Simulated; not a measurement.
# The (110) face of hcp Be (28-atom slab): surface electronic structure

Wanted: the bands by layer, the work function or ionisation potential, and valence spectra of the (110) face of hcp Be (28-atom slab).

Program: an electronic-structure code. Level of theory: DFT, PBEsol, plane-wave PAW, default files, scalar-relativistic. Results are calculated unless marked as measured.

## Step 1: Set-up

The cell holds 28 atoms: 28 Be. Its edges and angles: a = 3.584 Å, b = 3.958 Å, c = 28.854 Å, α = 90.0°, β = 90.0°, γ = 90.0°. It derives from Be. How the cell was made: stoichiometric; both faces alike. Regions: L1, 2 atoms (2 Be); L2, 2 atoms (2 Be); L3, 2 atoms (2 Be); mid, 8 atoms (8 Be); rest, 14 atoms (14 Be). Vacuum lies along c.

## Step 2: Relaxation

Levels and vacuum steps follow bond lengths, so the atoms are relaxed first. 12 atoms are held to stand for the bulk.

Input file input.yaml:

```yaml
crystal:
  lattice:
    - [3.5842, 0.0, 0.0]
    - [0.0, 3.9582557106, 0.0]
    - [0.0, 0.0, 28.8544500001]
  atoms:
    - { symbol: Be, position: [0.75, 0.333333333, 0.757403104] }
    - { symbol: Be, position: [0.25, 0.666666667, 0.757403104] }
    - { symbol: Be, position: [0.75, 0.833333333, 0.717802627] }
    - { symbol: Be, position: [0.25, 0.166666667, 0.717802627] }
    - { symbol: Be, position: [0.75, 0.333333333, 0.678202149] }
    - { symbol: Be, position: [0.25, 0.666666667, 0.678202149] }
    - { symbol: Be, position: [0.75, 0.833333333, 0.638601671] }
    - { symbol: Be, position: [0.25, 0.166666667, 0.638601671] }
    - { symbol: Be, position: [0.75, 0.333333333, 0.599001194] }
    - { symbol: Be, position: [0.25, 0.666666667, 0.599001194] }
    - { symbol: Be, position: [0.75, 0.833333333, 0.559400716] }
    - { symbol: Be, position: [0.25, 0.166666667, 0.559400716] }
    - { symbol: Be, position: [0.75, 0.333333333, 0.519800239] }
    - { symbol: Be, position: [0.25, 0.666666667, 0.519800239] }
    - { symbol: Be, position: [0.75, 0.833333333, 0.480199761] }
    - { symbol: Be, position: [0.25, 0.166666667, 0.480199761] }
    - { symbol: Be, position: [0.75, 0.333333333, 0.440599284] }
    - { symbol: Be, position: [0.25, 0.666666667, 0.440599284] }
    - { symbol: Be, position: [0.75, 0.833333333, 0.400998806] }
    - { symbol: Be, position: [0.25, 0.166666667, 0.400998806] }
    - { symbol: Be, position: [0.75, 0.333333333, 0.361398329] }
    - { symbol: Be, position: [0.25, 0.666666667, 0.361398329] }
    - { symbol: Be, position: [0.75, 0.833333333, 0.321797851] }
    - { symbol: Be, position: [0.25, 0.166666667, 0.321797851] }
    - { symbol: Be, position: [0.75, 0.333333333, 0.282197373] }
    - { symbol: Be, position: [0.25, 0.666666667, 0.282197373] }
    - { symbol: Be, position: [0.75, 0.833333333, 0.242596896] }
    - { symbol: Be, position: [0.25, 0.166666667, 0.242596896] }
kpoints:
  mp_grid: { grid: [8, 8, 1] }
scf:
  occupations: { method: fermi_dirac, width: 0.05 }
  n_extra_bands: 20
hamiltonian:
  xc: pbesol
  pseudopotentials: { kind: paw }
output:
  forces: true
  write_potential: true
  volumetric_format: []
relax:
  f_tol: 0.03
  max_steps: 45
  constraints: [{ sites: [8, 9, 10, 11, 12, 13, 14, 15, 16, 17, 18, 19] }]
```

Run with:

```bash
$ dft run input.yaml --threads 4 --pin off --max-ram 10240MiB --backend cpu --events-out ev --progress --plain --runs-dir out
```

Numbers of over 12 decimals in the logs are rounded to 6 here.

Log:

```text
scf.n_extra_bands = 20 over 28 filled bands (N_el = 56.0): the run solves 48 bands
Engine: dft, aarch64-unknown-linux-gnu
Pseudopotentials: kind: paw
Pseudopotential: Be, paw, valence charge 2, recommended cutoff 420 eV (normal), Be.paw
Functional definition: PBEsol
  exchange = pbesol_x
  correlation = pbesol_c
Crystal: 28 atoms, lattice volume = 409.363 Å³
Basis set: ecut = 420 eV, 7947 PW (Γ), exchange–correlation on 48×54×400 points (8 copies of the dense FFT grid, shifted against one another)
Bands: 48, of which v1, the nominal top of the filled ones, is band 28 counted from 1 (27 counted from 0)
Symmetry: 8 space group operations
Space group: Pbcm (ITA 57), of the structure as read, at distance tolerance 7.4e-5 Å
k-points: 25 of 64
Non-local potential: Be, projectors of the file, l = 0: 2, l = 1: 2, l = 2: 1
PAW form: soft (Blöchl's): semilocal exchange-correlation on the pseudo side does not see the compensation charge
PAW frozen core: Be, regenerated for the run's functional, and the local potential with it (the file was generated under x = pbe(κ = 0.804, μ = 0.219515), c = pbe(β = 0.066725))
PAW one-centre angular grid: Be, 110 points (default); XC on 64 Gauss nodes
Initial density: superposition of atomic densities (neutral atoms: chi_scale 0, normalization atom), corrected by the library's trained network
Initial wavefunctions: pseudopotential atomic-orbital guess
Functional: x = pbesol(κ = 0.804, μ = 0.123457), c = pbesol(β = 0.046)
SCF iter   1: F=—  HF=-2525.544764 eV  |F-HF|=—  |Δ(HF+E_count)|=         —  Δρ=2.69e-3  dr2=1.14e0  ethr=1.77e-3  ⟨swp⟩=13.2  Hψ=10195  notcnv=0  defer=91
preconditioner: auto → LDOS  [metal: Δε(μ)=0.022 eV  Ē_g=7.665 eV  σ=0.050 eV  W_gap=0.11  n_scr=56 (ndim 8)  ℏωp=13.7 eV  f_vac=0.352  D(μ)=2.51/eV (n_scr^D=8)  β→1.0]
SCF iter   2: F=—  HF=-2525.501384 eV  |F-HF|=—  |Δ(HF+E_count)|=   4.34e-2  Δρ=1.29e-3  dr2=2.18e-1  ethr=1.77e-3  ⟨swp⟩=1.6  Hψ=1441  notcnv=0  defer=181
SCF iter   3: F=—  HF=-2525.488693 eV  |F-HF|=—  |Δ(HF+E_count)|=   1.27e-2  Δρ=3.10e-4  dr2=3.07e-3  ethr=3.90e-4  ⟨swp⟩=2.0  Hψ=1227  notcnv=0  defer=231
SCF iter   4: F=—  HF=-2525.489852 eV  |F-HF|=—  |Δ(HF+E_count)|=   1.16e-3  Δρ=9.37e-5  dr2=2.86e-4  ethr=5.48e-6  ⟨swp⟩=2.2  Hψ=1716  notcnv=0  defer=234
SCF iter   5: F=—  HF=-2525.489873 eV  |F-HF|=—  |Δ(HF+E_count)|=   2.06e-5  Δρ=3.73e-5  dr2=5.06e-5  ethr=5.10e-7  ⟨swp⟩=2.5  Hψ=1707  notcnv=0  defer=234
SCF iter   6: F=-2525.489864 eV  HF=-2525.489866 eV  |F-HF|=1.61e-6  |Δ(HF+E_count)|=   6.81e-6  Δρ=7.50e-6  dr2=1.84e-6  ethr=4.02e-8  ⟨swp⟩=12.4  Hψ=9081  notcnv=0
SCF 1 converged in 6 iterations: F = -2525.489864 eV  dr2 = 1.84e-6
  Residual-converged pass: ⟨swp⟩=1.0  Hψ=1300  notcnv=0  max |occ|·‖R‖ = 7.0e-9 eV (tolerance 1.0e-8 eV)  dr2=1.84e-6  dr2_onsite=2.55e-9  max |Δocc| = 2.0e-10
  greatest PAW one-centre occupation: 0.357 electrons in one spin orbital (limit 2), on the Be atom at site 25 (counted from 0), in its partial waves of l = 0
relax step   1: F+E_penalty+E_count = -2525.48986421 eV  Δ(F+E_penalty+E_count) = +0.000e0 eV  max|allowed force component| = 6.171e-1 eV/Å  Δτ_max = 0.0000 Å  (6 SCF iters, dr2 threshold 2.25e-5 eV, accepted)
Initial density: handed on by an earlier stage of this run
Initial wavefunctions: those handed on with the density
iter 1 solved again at ethr=3.19e-4 eV; its pass at ethr=3.10e-3 eV (dr2=1.79e-1 eV) is discarded
SCF iter   1: F=—  HF=-2525.689687 eV  |F-HF|=—  |Δ(HF+E_count)|=         —  Δρ=3.78e-3  dr2=1.96e-1  ethr=3.19e-4  ⟨swp⟩=1.6  Hψ=5860  notcnv=0  defer=214
preconditioner: auto → LDOS  [metal: Δε(μ)=0.039 eV  Ē_g=7.736 eV  σ=0.050 eV  W_gap=0.19  n_scr=56 (ndim 8)  ℏωp=13.7 eV  f_vac=0.361  D(μ)=2.45/eV (n_scr^D=8)  β→1.0]
SCF iter   2: F=—  HF=-2525.697209 eV  |F-HF|=—  |Δ(HF+E_count)|=   7.52e-3  Δρ=2.62e-3  dr2=1.84e-1  ethr=3.19e-4  ⟨swp⟩=3.2  Hψ=2036  notcnv=0  defer=214
SCF iter   3: F=—  HF=-2525.659391 eV  |F-HF|=—  |Δ(HF+E_count)|=   3.78e-2  Δρ=3.00e-4  dr2=1.06e-3  ethr=3.19e-4  ⟨swp⟩=2.2  Hψ=1559  notcnv=0  defer=214
SCF iter   4: F=—  HF=-2525.660445 eV  |F-HF|=—  |Δ(HF+E_count)|=   1.05e-3  Δρ=9.96e-5  dr2=2.17e-4  ethr=1.89e-6  ⟨swp⟩=2.8  Hψ=2391  notcnv=0  defer=233
SCF iter   5: F=-2525.660446 eV  HF=-2525.660449 eV  |F-HF|=2.80e-6  |Δ(HF+E_count)|=   3.68e-6  Δρ=2.60e-5  dr2=9.74e-6  ethr=4.25e-8  ⟨swp⟩=11.7  Hψ=10135  notcnv=0
SCF 2 converged in 5 iterations: F = -2525.660446 eV  dr2 = 9.74e-6
  greatest PAW one-centre occupation: 0.363 electrons in one spin orbital (limit 2), on the Be atom at site 25 (counted from 0), in its partial waves of l = 0
relax step   2: F+E_penalty+E_count = -2525.66044588 eV  Δ(F+E_penalty+E_count) = -1.706e-1 eV  max|allowed force component| = 1.466e-1 eV/Å  Δτ_max = 0.1234 Å  (5 SCF iters, dr2 threshold 2.38e-5 eV, accepted)
SCF iter   1: F=—  HF=-2525.686390 eV  |F-HF|=—  |Δ(HF+E_count)|=         —  Δρ=1.49e-3  dr2=2.46e-2  ethr=4.40e-4  ⟨swp⟩=4.4  Hψ=3253  notcnv=0  defer=238
preconditioner: auto → LDOS  [metal: Δε(μ)=0.029 eV  Ē_g=7.742 eV  σ=0.050 eV  W_gap=0.14  n_scr=56 (ndim 8)  ℏωp=13.7 eV  f_vac=0.363  D(μ)=2.52/eV (n_scr^D=8)  β→1.0]
SCF iter   2: F=—  HF=-2525.683459 eV  |F-HF|=—  |Δ(HF+E_count)|=   2.93e-3  Δρ=9.48e-4  dr2=1.65e-2  ethr=4.39e-5  ⟨swp⟩=2.9  Hψ=2838  notcnv=0  defer=238
SCF iter   3: F=—  HF=-2525.679731 eV  |F-HF|=—  |Δ(HF+E_count)|=   3.73e-3  Δρ=1.07e-4  dr2=2.67e-4  ethr=2.94e-5  ⟨swp⟩=2.2  Hψ=1530  notcnv=0  defer=238
SCF iter   4: F=—  HF=-2525.680714 eV  |F-HF|=—  |Δ(HF+E_count)|=   9.82e-4  Δρ=3.38e-5  dr2=1.07e-5  ethr=4.76e-7  ⟨swp⟩=2.0  Hψ=1644  notcnv=0  defer=238
SCF iter   5: F=-2525.680719 eV  HF=-2525.680719 eV  |F-HF|=3.25e-7  |Δ(HF+E_count)|=   5.19e-6  Δρ=6.40e-6  dr2=8.16e-7  ethr=2.40e-9  ⟨swp⟩=12.4  Hψ=9049  notcnv=0
SCF 3 converged in 5 iterations: F = -2525.680719 eV  dr2 = 8.16e-7
  greatest PAW one-centre occupation: 0.365 electrons in one spin orbital (limit 2), on the Be atom at site 25 (counted from 0), in its partial waves of l = 0
relax step   3: F+E_penalty+E_count = -2525.68071859 eV  Δ(F+E_penalty+E_count) = -2.027e-2 eV  max|allowed force component| = 4.197e-2 eV/Å  Δτ_max = 0.0386 Å  (5 SCF iters, dr2 threshold 1.34e-6 eV, accepted)
SCF iter   1: F=—  HF=-2525.683072 eV  |F-HF|=—  |Δ(HF+E_count)|=         —  Δρ=6.41e-4  dr2=6.85e-3  ethr=4.38e-5  ⟨swp⟩=3.6  Hψ=3066  notcnv=0  defer=237
preconditioner: auto → LDOS  [metal: Δε(μ)=0.027 eV  Ē_g=7.739 eV  σ=0.050 eV  W_gap=0.13  n_scr=56 (ndim 8)  ℏωp=13.7 eV  f_vac=0.363  D(μ)=2.62/eV (n_scr^D=8)  β→1.0]
SCF iter   2: F=—  HF=-2525.682427 eV  |F-HF|=—  |Δ(HF+E_count)|=   6.45e-4  Δρ=4.60e-4  dr2=4.59e-3  ethr=1.22e-5  ⟨swp⟩=2.3  Hψ=2172  notcnv=0  defer=237
SCF iter   3: F=—  HF=-2525.681512 eV  |F-HF|=—  |Δ(HF+E_count)|=   9.15e-4  Δρ=4.15e-5  dr2=3.38e-5  ethr=8.20e-6  ⟨swp⟩=2.4  Hψ=1528  notcnv=0  defer=237
SCF iter   4: F=—  HF=-2525.682486 eV  |F-HF|=—  |Δ(HF+E_count)|=   9.74e-4  Δρ=1.20e-5  dr2=6.56e-7  ethr=6.04e-8  ⟨swp⟩=3.2  Hψ=2159  notcnv=0  defer=237
SCF iter   5: F=—  HF=-2525.682487 eV  |F-HF|=—  |Δ(HF+E_count)|=   1.14e-6  Δρ=3.34e-6  dr2=1.37e-7  ethr=1.79e-10  ⟨swp⟩=11.3  Hψ=8253  notcnv=0
SCF iter   6: F=-2525.682487 eV  HF=-2525.682487 eV  |F-HF|=1.96e-9  |Δ(HF+E_count)|=   1.77e-8  Δρ=7.00e-7  dr2=4.23e-9  ethr=1.79e-10  ⟨swp⟩=10.2  Hψ=7259  notcnv=0
SCF 4 converged in 6 iterations: F = -2525.682487 eV  dr2 = 4.23e-9
relax step   4: F+E_penalty+E_count = -2525.68248743 eV  Δ(F+E_penalty+E_count) = -1.769e-3 eV  max|allowed force component| = 1.175e-2 eV/Å  Δτ_max = 0.0082 Å  (6 SCF iters, accepted)
NSCF: frozen V_eff on 25 k-points
the band table was solved once a step of the walk had ended and its energy, with any forces and stress, was formed, with the checks that follow a solve (9194 applications of the Hamiltonian). They found nothing against the state; the energy, forces and stress were not computed again (output.eigenvalues in the input reference)
WARN: The output density's exchange-correlation potential varies sharply where the density is thin. Do not read a vacuum level from v_tot or v_xc, or from such a field of the output density. On a cell that repeats whose density bears no net charge and no dipole along the vacuum's axis use v_es (v_loc + v_h of the components); under efield.dipole_correction with no amplitude use v_es + v_field, which holds any externa [...]
SCF converged after 6 iterations
Free energy (F): -2525.682487 eV
Harris-Foulkes:  -2525.682487 eV  (|F-HF|=1.96e-9)
Internal energy: -2525.661414 eV  (E = F + TS)
E sigma→0 (E₀):  -2525.671951 eV
Entropy (-TS):   -0.021074 eV (-0.753 meV/atom)
Fermi energy:    2.633742 eV
--- Per-component energies (eV) ---
  E_band       = -121.786924
  E_kinetic    = 572.004525
  E_local      = -19356.441366  (includes V_loc(G=0)·N_el)
  E_nonlocal   = 123.675926
  E_hartree    = 9575.486421
  E_xc         = -543.262394
  E_vxc        = -574.275150  (∫ρ·V_xc dr)
  E_paw        = -1601.967208  (= ΣΔE_a)
  E_vpaw       = -37.723486  (= ΣTr[D̂ρ^β])
  E_aug_tail   = -0.000019  (compensation charges beyond the density's cutoff)
  E_ewald      = 8704.575825
  E_core_change = 0.266877  (= ΣΔE_core)
  E_smearing   = -0.021074  (= −TS)
  E_closure    = -0.000000  (closes the sum)
  Σ components = -2525.682487   (vs F -2525.682487, Δ=0.00e0)
--- Forces (eV/Å), atoms counted from 1 ---
  atom   1  Be     0.00000000     0.01094461    -0.00147203
  atom   2  Be    -0.00000000    -0.01094461    -0.00147203
  atom   3  Be     0.00000000    -0.00788411    -0.00946626
  atom   4  Be     0.00000000     0.00788411    -0.00946626
  atom   5  Be     0.00000000     0.01175182     0.00710704
  atom   6  Be     0.00000000    -0.01175182     0.00710704
  atom   7  Be     0.00000000     0.00050827     0.00234663
  atom   8  Be     0.00000000    -0.00050827     0.00234663
  atom   9  Be     0.00000000     0.09159837    -0.14462336
  atom  10  Be     0.00000000    -0.09159837    -0.14462336
  atom  11  Be     0.00000000    -0.00085017    -0.01109827
  atom  12  Be     0.00000000     0.00085017    -0.01109827
  atom  13  Be     0.00000000     0.00018173     0.00537540
  atom  14  Be     0.00000000    -0.00018173     0.00537540
  atom  15  Be     0.00000000     0.00018173    -0.00537540
  atom  16  Be     0.00000000    -0.00018173    -0.00537540
  atom  17  Be     0.00000000    -0.00085017     0.01109827
  atom  18  Be     0.00000000     0.00085017     0.01109827
  atom  19  Be     0.00000000     0.09159837     0.14462336
  atom  20  Be     0.00000000    -0.09159837     0.14462336
  atom  21  Be     0.00000000     0.00050827    -0.00234663
  atom  22  Be     0.00000000    -0.00050827    -0.00234663
  atom  23  Be     0.00000000     0.01175182    -0.00710704
  atom  24  Be     0.00000000    -0.01175182    -0.00710704
  atom  25  Be     0.00000000    -0.00788411     0.00946626
  atom  26  Be     0.00000000     0.00788411     0.00946626
  atom  27  Be     0.00000000     0.01094461     0.00147203
  atom  28  Be    -0.00000000    -0.01094461     0.00147203
  max |Σ_I F_I| component: 1.11e-16 eV/Å
--- Band table (eV; the first three rows and the last of 25) ---
  k-point 0: bands = [... 24 lower, 1.6313, 1.8301, 2.5033, 2.5905, 2.6901, 3.3169, 3.5409, 3.7121, ... 16 higher]
  k-point 1: bands = [... 24 lower, 1.9626, 2.1645, 2.3437, 2.8261, 3.0483, 3.1290, 3.7187, 3.7418, ... 16 higher]
  k-point 2: bands = [... 24 lower, 2.5339, 2.6560, 2.8489, 3.1296, 3.2283, 3.4468, 3.6667, 3.8102, ... 16 higher]
  k-point 24: bands = [... 24 lower, -0.2494, -0.2494, -0.2494, -0.2494, 3.5086, 3.5086, 3.5086, 3.5086, ... 16 higher]
--- Relaxed structure (4 steps of the walk, 4 accepted, 0 SCFs on fresh bases) ---
  F+E_penalty+E_count = -2525.68248743 eV   max|allowed force component| = 1.175e-2 eV/Å
  atoms:
    - { symbol: Be, position: [0.750000, 0.337974, 0.751770] }
    - { symbol: Be, position: [0.25, 0.662026, 0.751770] }
    - { symbol: Be, position: [0.750000, 0.840599, 0.717350] }
    - { symbol: Be, position: [0.25, 0.159401, 0.717350] }
    - { symbol: Be, position: [0.750000, 0.333036, 0.677190] }
    - { symbol: Be, position: [0.25, 0.666964, 0.677190] }
    - { symbol: Be, position: [0.750000, 0.834620, 0.637482] }
    - { symbol: Be, position: [0.25, 0.165380, 0.637482] }
    - { symbol: Be, position: [0.750000, 0.333333333, 0.599001194] }
    - { symbol: Be, position: [0.25, 0.666666667, 0.599001194] }
    - { symbol: Be, position: [0.750000, 0.833333333, 0.559401] }
    - { symbol: Be, position: [0.25, 0.166666667, 0.559401] }
    - { symbol: Be, position: [0.750000, 0.333333333, 0.519800239] }
    - { symbol: Be, position: [0.25, 0.666666667, 0.519800239] }
    - { symbol: Be, position: [0.750000, 0.833333333, 0.480199761] }
    - { symbol: Be, position: [0.25, 0.166666667, 0.480199761] }
    - { symbol: Be, position: [0.750000, 0.333333333, 0.440599284] }
    - { symbol: Be, position: [0.25, 0.666666667, 0.440599284] }
    - { symbol: Be, position: [0.750000, 0.833333333, 0.400998806] }
    - { symbol: Be, position: [0.25, 0.166666667, 0.400998806] }
    - { symbol: Be, position: [0.750000, 0.334620, 0.362518] }
    - { symbol: Be, position: [0.25, 0.665380, 0.362518] }
    - { symbol: Be, position: [0.750000, 0.833036, 0.322810] }
    - { symbol: Be, position: [0.25, 0.166964, 0.322810] }
    - { symbol: Be, position: [0.750000, 0.340599, 0.282650] }
    - { symbol: Be, position: [0.25, 0.659401, 0.282650] }
    - { symbol: Be, position: [0.750000, 0.837974, 0.248230] }
    - { symbol: Be, position: [0.25, 0.162026, 0.248230] }
```

Wall time 38 s (4 threads of Arm Neoverse V2, shared host); peak memory 1.1 GiB; 2.4 min of CPU time.

Step by step:

```
step  energy less that of the first step (eV)  largest force component (eV/Å)
   1                                   0.0000                          0.6171
   2                                  -0.1706                          0.1466
   3                                  -0.1909                          0.0420
   4                                  -0.1926                          0.0118
```

Forces are held to the 8 operations that the run works with; a distortion that breaks them can't arise in this run.

The atoms that moved most (Å):

```
atom     dx      dy      dz  length
 Be1  0.000   0.018  -0.163   0.164
 Be2  0.000  -0.018  -0.163   0.164
Be28  0.000  -0.018   0.163   0.164
Be27  0.000   0.018   0.163   0.164
Be21  0.000   0.005   0.032   0.033
Be22  0.000  -0.005   0.032   0.033
 Be7  0.000   0.005  -0.032   0.033
 Be8  0.000  -0.005  -0.032   0.033
```

Numbers from this step:

```yaml
free_energy: -2525.6825 eV
energy_at_zero_smearing: -2525.6720 eV
smearing_term_ts: 0.02107 eV
fermi_energy: 2.634 eV
symmetry_operations: 8
work_function_upper_face: 3.978 eV
work_function_lower_face: 3.978 eV
```

The relaxation ends 6.9 meV an atom lower, with a largest force component of 0.012 eV/Å on the free atoms.

(Part 1 of 5 ends here.)

[Logs are printed without paths, hosts, clocks, repeated set-up lines and the standing remarks that a program may print on its own settings, such as how far it seeks lower states.]

[Hosts, paths, dates, database ids (printed as entryN), source tags and the programs' standing remarks are cut or masked in the printed files.]

[Maps of the electrostatic potential energy from the program leave out the sawtooth potential of an applied field or a dipole correction, so their vacuum need not be flat; work functions include it.]
